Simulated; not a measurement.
Computed results, one entry a study.

**PbSe (Clausthalite, Fm-3m): lattice thermal conductivity**

The structure is cubic, space group Fm-3m (No. 225). The conventional cell has a = 6.178 Å, b = 6.178 Å, c = 6.178 Å, α = 90.00°, β = 90.00°, γ = 90.00°. Nearest to Pb lie 6 Se at 3.09 Å. Nearest to Se lie 6 Pb at 3.09 Å. Farther neighbours and most contacts between anions are not listed.

```xyz
2
Lattice="0.0000 3.0890 3.0890 3.0890 0.0000 3.0890 3.0890 3.0890 0.0000" Properties=species:S:1:pos:R:3 pbc="T T T"
Pb    0.0000    0.0000    0.0000
Se    3.0890    3.0890    3.0890
```

| Item | Value |
| --- | --- |
| method | DFT r2SCAN, scalar-relativistic, plane waves, PAW |
| program | unnamed code |
| settings of one run | cutoff 500 eV, 6×6×6 k-mesh, fixed occupations, third order supercell 3×3×3, pair cutoff 4.519 Å, distances inside cutoff 2, atoms in the supercell 54, q-mesh of the transport sums 17×17×17, isotopes natural, dipole term asked on, 6×6×6 q-mesh |
| cost | 4 runs, 2.8 min in all on 1 × NVIDIA GB200 with 18 threads of Arm Neoverse V2, shared host (the runs of this entry) |
| notes | The program’s warnings: rigid motions undeclared. A measured thermal conductivity near room temperature is 2 W/m/K (arXiv:1611.05714); the calculated 1.27 W/m/K differs by -37 %. The relaxed cell is 3 % larger in volume than the database cell, which softens most phonons and usually lowers κ; no run here tested that. Missing scattering can’t explain a value that is too low; the supercell, the cutoff, the meshes, the functional and the use of 0 K frequencies can. The conductivities include the coherence part between close branches; the shares for grains, isotopes, branches and paths are of the relaxation-time populations alone. Cubic couplings among atoms farther apart than the pair cutoff are dropped, and neither the cutoff nor the q-mesh was shown to be converged here. |
| highest frequency | 152.2 cm⁻¹ |
| Debye temperature from the second moment | 160 K |
| κ at 300 K (relaxation time) | 1.083 W/m/K |
| κ at 300 K (full solution) | 1.267 W/m/K |
| mean free path at half of κ | 1.77 nm |
| share of κ above the three lowest branches | 0.509 |

The lattice of PbSe (Clausthalite) conducts 1.27 W/(m K) at 300 K by r2SCAN (mean over directions, full solution). The full solution lies +17 % from the relaxation-time value at 300 K, a sign that momentum-conserving scattering matters.

[Logs are printed without paths, hosts, clocks, repeated set-up lines and the standing remarks that a program may print on its own settings, such as how far it seeks lower states.]

[Hosts, paths, dates, database ids (printed as entryN), source tags and the programs' standing remarks are cut or masked in the printed files.]

[A step with changed settings may run another functional than the one named; its input shows which.]
